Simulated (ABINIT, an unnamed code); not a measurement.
# Ca2H6Os (Fm-3m): one start, several treatments of the self-energy, part 2 of 2

How much does the gap of Ca2H6Os (Fm-3m) depend on the approximation to the self-energy?

ABINIT 10.8.3.22 (patched build); PBEsol and many-body steps on it, plane waves. Known limits of the many-body steps: not at the basis limit; no spin polarisation; d states lean on the start; no spin-orbit coupling; coarse k mesh.

So far. Step 5 (G0W0, von der Linden-Horsch plasmon pole): Against G0W0 in ABINIT (2×2×2 mesh, 83 bands, screening to 114.3 eV, Godby-Needs plasmon pole), the gap moves by +0.064 eV. Step 6 (G0W0, Engel-Farid plasmon pole): Against G0W0 in ABINIT (2×2×2 mesh, 83 bands, screening to 114.3 eV, Godby-Needs plasmon pole), the gap moves by +0.040 eV.

## (7) One-shot COHSEX

This step: one-shot COHSEX on PBEsol, plane waves, norm-conserving pseudopotentials.

Contents of run.abi:

```
acell 3*1.0 Angstrom
rprim 
  -0.000000000000 3.614821300000 3.614821300000
  3.614821300000 -0.000000000000 3.614821300000
  3.614821300000 3.614821300000 -0.000000000000
ntypat 3
znucl 20 1 76
natom 9
typat 1 1 2 2 2 2 2 2 3
xred 
  0.250000000000 0.250000000000 0.250000000000
  0.750000000000 0.750000000000 0.750000000000
  0.762819760000 0.237180240000 0.237180240000
  0.237180240000 0.762819760000 0.762819760000
  0.237180240000 0.762819760000 0.237180240000
  0.762819760000 0.237180240000 0.762819760000
  0.237180240000 0.237180240000 0.762819760000
  0.762819760000 0.762819760000 0.237180240000
  0.000000000000 0.000000000000 0.000000000000
pp_dirpath "pseudos"
pseudos "Ca.upf, H.upf, Os.upf"
ecut 33
ngkpt 2 2 2
nshiftk 1
shiftk 0 0 0
kptopt 1
chksymbreak 0
istwfk *1
occopt 1
irdwfk 1
optdriver 4
nband 83
gwcalctyp 7
ecutsigx 33
symsigma 1
nkptgw 2
kptgw 
  0.5000000000 0.5000000000 0.0000000000
  0.0000000000 0.0000000000 0.0000000000
bdgw 
  20 23
  19 23
ecuteps 4.2
irdscr 1
indata_prefix "in"
outdata_prefix "out"
tmpdata_prefix "tmp"
```

The run is started by

```sh
abinit run.abi > log
```

Numbers of over 12 decimals in the logs are rounded to 6 here.

What it wrote:

```text
.Version 10.8.3.22 of ABINIT. v10.8.2 released Aug 2026.

 Symmetries : space group Fm -3 m (#225); Bravais cF (face-center cubic)
[... echo of the input left out ...]
== DATASET  1 ==================================================================
-   mpi_nproc: 1, omp_nthreads: -1 (-1 if OMP is not activated)

--- !DatasetInfo
iteration_state: {dtset: 1, }
dimensions: {natom: 9, nkpt: 3, mband: 83, nsppol: 1, nspinor: 1, nspden: 1, mpw: 5817, }
cutoff_energies: {ecut:  33.0, pawecutdg:  -1.0, }
[...]
Band     E0 <VxcDFT>   SigX SigC(E0)      Z dSigC/dE  Sig(E)    E-E0       E
[...]
22   8.990 -14.735  -8.063  -5.811   1.000   0.000 -13.874   0.861   9.851
       23   8.990 -14.735  -8.063  -5.811   1.000   0.000 -13.874   0.861   9.851

== END DATASET(S) ==============================================================
================================================================================

 -outvars: echo values of variables after computation  --------
           etotal      0.0000000000E+00
            nband          83
             nkpt           3
          spgroup         225
 [... the other variables as echoed above ...]

 Calculation completed.
```

This step gave:

* quasiparticle gap on the points computed: 4.52 eV
* starting gap on the mesh: 2.604 eV
* k of the valence top: 0.5, 0.5, 0
* k of the conduction bottom: 0.5, 0.5, 0
* least direct quasiparticle gap on the computed points: 4.52 eV

Against G0W0 in ABINIT (2×2×2 mesh, 83 bands, screening to 114.3 eV, Godby-Needs plasmon pole), the gap moves by +0.686 eV.

## (8) One-shot Hartree-Fock

This step: one-shot Hartree-Fock on PBEsol, plane waves, norm-conserving pseudopotentials.

run.abi, as its differences from that of step 7:

```diff
@@ -31,4 +31,4 @@
 optdriver 4
-nband 83
-gwcalctyp 7
+nband 25
+gwcalctyp 5
 ecutsigx 33
@@ -42,4 +42,4 @@
   19 23
-ecuteps 4.2
-irdscr 1
+ixc_sigma 40
+fftgw 31
 indata_prefix "in"
```

The run is started by

```sh
abinit run.abi > log
```

What it wrote:

```text
.Version 10.8.3.22 of ABINIT. v10.8.2 released Aug 2026.

 Symmetries : space group Fm -3 m (#225); Bravais cF (face-center cubic)
[... echo of the input left out ...]
== DATASET  1 ==================================================================
-   mpi_nproc: 1, omp_nthreads: -1 (-1 if OMP is not activated)

--- !DatasetInfo
iteration_state: {dtset: 1, }
dimensions: {natom: 9, nkpt: 3, mband: 25, nsppol: 1, nspinor: 1, nspden: 1, mpw: 5817, }
cutoff_energies: {ecut:  33.0, pawecutdg:  -1.0, }
[...]
Band     E0 <VxcDFT>   SigX SigC(E0)      Z dSigC/dE  Sig(E)    E-E0       E
[...]
22   8.990 -14.735  -8.063   0.000   1.000   0.000  -8.063   6.672  15.662
       23   8.990 -14.735  -8.063   0.000   1.000   0.000  -8.063   6.672  15.662

== END DATASET(S) ==============================================================
================================================================================

 -outvars: echo values of variables after computation  --------
           etotal      0.0000000000E+00
            nband          25
             nkpt           3
          spgroup         225
 [... the other variables as echoed above ...]

 Calculation completed.
```

This step gave:

| Item | Value |
| --- | --- |
| quasiparticle gap on the points computed | 10.28 eV |
| starting gap on the mesh | 2.604 eV |
| k of the valence top | 0.5, 0.5, 0 |
| k of the conduction bottom | 0.5, 0.5, 0 |
| least direct quasiparticle gap on the computed points | 10.28 eV |

Against G0W0 in ABINIT (2×2×2 mesh, 83 bands, screening to 114.3 eV, Godby-Needs plasmon pole), the gap moves by +6.442 eV.

## (9) Screening, 2×2×2 mesh, 83 bands, screening to 114.3 eV

This step: RPA screening on PBEsol, plane waves, norm-conserving pseudopotentials.

run.abi, as its differences from that of step 8:

```diff
@@ -30,16 +30,14 @@
 irdwfk 1
-optdriver 4
-nband 25
-gwcalctyp 5
-ecutsigx 33
-symsigma 1
-nkptgw 2
-kptgw 
-  0.5000000000 0.5000000000 0.0000000000
-  0.0000000000 0.0000000000 0.0000000000
-bdgw 
-  20 23
-  19 23
-ixc_sigma 40
-fftgw 31
+optdriver 3
+nband 83
+ecuteps 4.2
+inclvkb 2
+awtr 1
+symchi 1
+gwcalctyp 2
+nfreqre 16
+freqremax 40 eV
+nfreqim 8
+spmeth 1
+nomegasf 120
 indata_prefix "in"
```

The run is started by

```sh
abinit run.abi > log
```

What it wrote:

```text
.Version 10.8.3.22 of ABINIT. v10.8.2 released Aug 2026.

 Symmetries : space group Fm -3 m (#225); Bravais cF (face-center cubic)
[... echo of the input left out ...]
== DATASET  1 ==================================================================
-   mpi_nproc: 1, omp_nthreads: -1 (-1 if OMP is not activated)

--- !DatasetInfo
iteration_state: {dtset: 1, }
dimensions: {natom: 9, nkpt: 3, mband: 83, nsppol: 1, nspinor: 1, nspden: 1, mpw: 5817, }
cutoff_energies: {ecut:  33.0, pawecutdg:  -1.0, }
electrons: {nelect:   4.20000000E+01, charge:   0.00000000E+00, occopt:   1.00000000E+00, tsmear:   1.00000000E-02, }

 SCREENING: Calculation of the susceptibility and dielectric matrices

 Based on a program developped by R.W. Godby, V. Olevano, G. Onida, and L. Reining.
 Incorporated in ABINIT by V. Olevano, G.-M. Rignanese, and M. Torrent.
.Using double precision arithmetic ; gwpc =  8

[... cell and pseudopotentials left out ...]
--------------------------------------------------------------------------------

 ==== K-mesh for the wavefunctions ====
 Number of points in the irreducible wedge :     3
[... list of points left out ...]
 Together with 48 symmetry operations and time-reversal symmetry
 yields     8 points in the full Brillouin Zone.

 ==== Q-mesh for the screening function ====
 Number of points in the irreducible wedge :     3
[... list of points left out ...]
 Together with 48 symmetry operations and time-reversal symmetry
 yields     8 points in the full Brillouin Zone.

 setmesh: FFT mesh size selected  =    36x   36x   36
          total number of points  =        46656

 vcoul_init : cutoff-mode = AUXILIARY_FUNCTION
 q-points for optical limit:   1
     1)      0.000010    0.000020    0.000030

- screening: taking advantage of time-reversal symmetry
- Maximum band index for partially occupied states nbvw = 21
- Remaining bands to be divided among processors   nbcw = 62
- Number of bands treated by each node ~62

 Number of electrons calculated from density =   42.0000; Expected =   42.0000
 average of density, n =  0.065881
 r_s =    1.5360
 omega_plasma =   24.7592 [eV]

 calculating chi0 at frequencies [eV] :
  1    0.000000E+00    0.000000E+00
  2    2.666667E+00    0.000000E+00
  3    5.333333E+00    0.000000E+00
[...]
23    0.000000E+00    6.305739E+01
 24    0.000000E+00    8.878549E+01

--------------------------------------------------------------------------------
  q-point number  1        q = ( 0.000000, 0.000000, 0.000000) [r.l.u.]
--------------------------------------------------------------------------------
[... chi0 elements left out ...]
  [... further frequencies ...]

 No. of calculated frequencies >  15, stop printing
 For q-point:  0.000010 0.000020 0.000030
  dielectric constant =   4.7583
  dielectric constant without local fields =   5.7655

  Average fulfillment of the sum rule on Im[epsilon] for q-point    1 :     53.43  [%]
[... wings left out ...]
  q-point number  2        q = ( 0.500000, 0.000000, 0.000000) [r.l.u.]
--------------------------------------------------------------------------------
[... chi0 elements left out ...]
  [... further frequencies ...]

 No. of calculated frequencies >  15, stop printing
  Average fulfillment of the sum rule on Im[epsilon] for q-point    2 :     61.84  [%]

 [... 1 further q-points ...]
```

Numbers from this step:

- ε∞ with local fields, on this mesh, along the program's q direction: 4.758
- the same without local fields: 5.766
- plasma frequency: 24.76 eV
- plane waves in the screening matrix: 259

## (10) G0W0, contour deformation

This step: G0W0 on PBEsol, plane waves, norm-conserving pseudopotentials.

run.abi, as its differences from that of step 9:

```diff
@@ -30,14 +30,16 @@
 irdwfk 1
-optdriver 3
+optdriver 4
 nband 83
+gwcalctyp 2
+ecutsigx 33
+symsigma 1
+nkptgw 2
+kptgw 
+  0.5000000000 0.5000000000 0.0000000000
+  0.0000000000 0.0000000000 0.0000000000
+bdgw 
+  20 23
+  19 23
 ecuteps 4.2
-inclvkb 2
-awtr 1
-symchi 1
-gwcalctyp 2
-nfreqre 16
-freqremax 40 eV
-nfreqim 8
-spmeth 1
-nomegasf 120
+irdscr 1
 indata_prefix "in"
```

The run is started by

```sh
abinit run.abi > log
```

What it wrote:

```text
.Version 10.8.3.22 of ABINIT. v10.8.2 released Aug 2026.

 Symmetries : space group Fm -3 m (#225); Bravais cF (face-center cubic)
[... echo of the input left out ...]
== DATASET  1 ==================================================================
-   mpi_nproc: 1, omp_nthreads: -1 (-1 if OMP is not activated)

--- !DatasetInfo
iteration_state: {dtset: 1, }
dimensions: {natom: 9, nkpt: 3, mband: 83, nsppol: 1, nspinor: 1, nspden: 1, mpw: 5817, }
cutoff_energies: {ecut:  33.0, pawecutdg:  -1.0, }
[...]
Band     E0 <VxcDFT>   SigX SigC(E0)      Z dSigC/dE  Sig(E)    E-E0       E
[...]
23   8.990 -14.735  -8.063  -3.758   0.782  -0.278 -12.455   2.280  11.270
       23   0.000   0.000   0.000   0.004   0.000   0.000   0.003   0.003   0.003

== END DATASET(S) ==============================================================
================================================================================

 -outvars: echo values of variables after computation  --------
           etotal      0.0000000000E+00
            nband          83
             nkpt           3
          spgroup         225
 [... the other variables as echoed above ...]

 Calculation completed.
```

Numbers from this step:

| Item | Value |
| --- | --- |
| G0W0 gap on the points computed | 3.796 eV |
| starting gap on the mesh | 2.604 eV |
| k of the valence top | 0.5, 0.5, 0 |
| k of the conduction bottom | 0.5, 0.5, 0 |
| least direct G0W0 gap on the computed points | 3.796 eV |

Against G0W0 in ABINIT (2×2×2 mesh, 83 bands, screening to 114.3 eV, Godby-Needs plasmon pole), the gap moves by −0.038 eV.

## (11) The runs together

```csv
run,mesh,bands,screening cutoff (eV),DFT gap (eV),gap on the mesh (eV),direct (eV),ε∞ used
"G0W0, Godby-Needs plasmon pole",2×2×2,83,114.3,2.604,3.834,3.834,4.73
"G0W0, von der Linden-Horsch plasmon pole",2×2×2,83,114.3,2.604,3.898,3.898,4.73
"G0W0, Engel-Farid plasmon pole",2×2×2,83,114.3,2.604,3.874,3.874,4.73
one-shot COHSEX,2×2×2,83,114.3,2.604,4.520,4.520,4.73
one-shot Hartree-Fock,2×2×2,-,-,2.604,10.276,10.276,-
"G0W0, contour deformation",2×2×2,83,114.3,2.604,3.796,3.796,4.76
```

## (12) Results

```
G0W0, Godby-Needs plasmon pole           : 3.834 eV
G0W0, von der Linden-Horsch plasmon pole : 3.898 eV
G0W0, Engel-Farid plasmon pole           : 3.874 eV
one-shot COHSEX                          : 4.520 eV
one-shot Hartree-Fock                    : 10.276 eV
G0W0, contour deformation                : 3.796 eV
known limits                             : not at the basis limit; no spin polarisation; d states lean on the start; no spin-orbit coupling; coarse k mesh
```

In words: G0W0, von der Linden-Horsch plasmon pole: +0.064 eV against G0W0, Godby-Needs plasmon pole. G0W0, Engel-Farid plasmon pole: +0.040 eV against G0W0, Godby-Needs plasmon pole. One-shot COHSEX: +0.686 eV against G0W0, Godby-Needs plasmon pole. One-shot Hartree-Fock: +6.442 eV against G0W0, Godby-Needs plasmon pole. G0W0, contour deformation: −0.038 eV against G0W0, Godby-Needs plasmon pole. Bare exchange alone opens the gap to 10.28 eV; against G0W0, correlation takes back 6.44 eV. Static COHSEX lies above G0W0: it lacks the factor Z and overstates the Coulomb hole of the filled states. Bands and cutoff are finite, so the gap is not at the basis limit. The miss can reach some tenths of an eV and take either sign; the mesh is an error of its own. In the G0W0 runs levels were corrected at 2 k points alone, so a gap called «on the mesh» is the least over those, and an edge elsewhere would be missed. The 2×2×2 mesh is coarse for this cell, which bears on the long-range parts of exchange and screening. The runs have no spin polarisation. For a closed low-spin shell that is the natural state; where a d or f shell is open it is a constraint, and the gap is then not the crystal's own. With d states at the gap, one-shot GW leans hard on its start. The many-body steps are scalar-relativistic: spin-orbit coupling is not in them.

[Paths, hosts, dates, memory and timing lines, banners, echoed tables and standing remarks are left out of the program output.]

[Logs are printed without paths, hosts, clocks, repeated set-up lines and the standing remarks that a program may print on its own settings, such as how far it seeks lower states.]

[Runs of the session that timed out or met a known fault of the program may be left out.]

[Hosts, paths, dates, database ids (printed as entryN), source tags and the programs' standing remarks are cut or masked in the printed files.]

[G0W0 gaps are taken among the corrected bands and points alone; a level outside them can change the order at an edge.]

[Where the unnamed code stands beside ABINIT at settings called matched, ABINIT's density can come from a denser mesh and the files from another edition; pairs whose starting gaps differed by over 0.03 eV were left out, so agreement reads better than it is.]
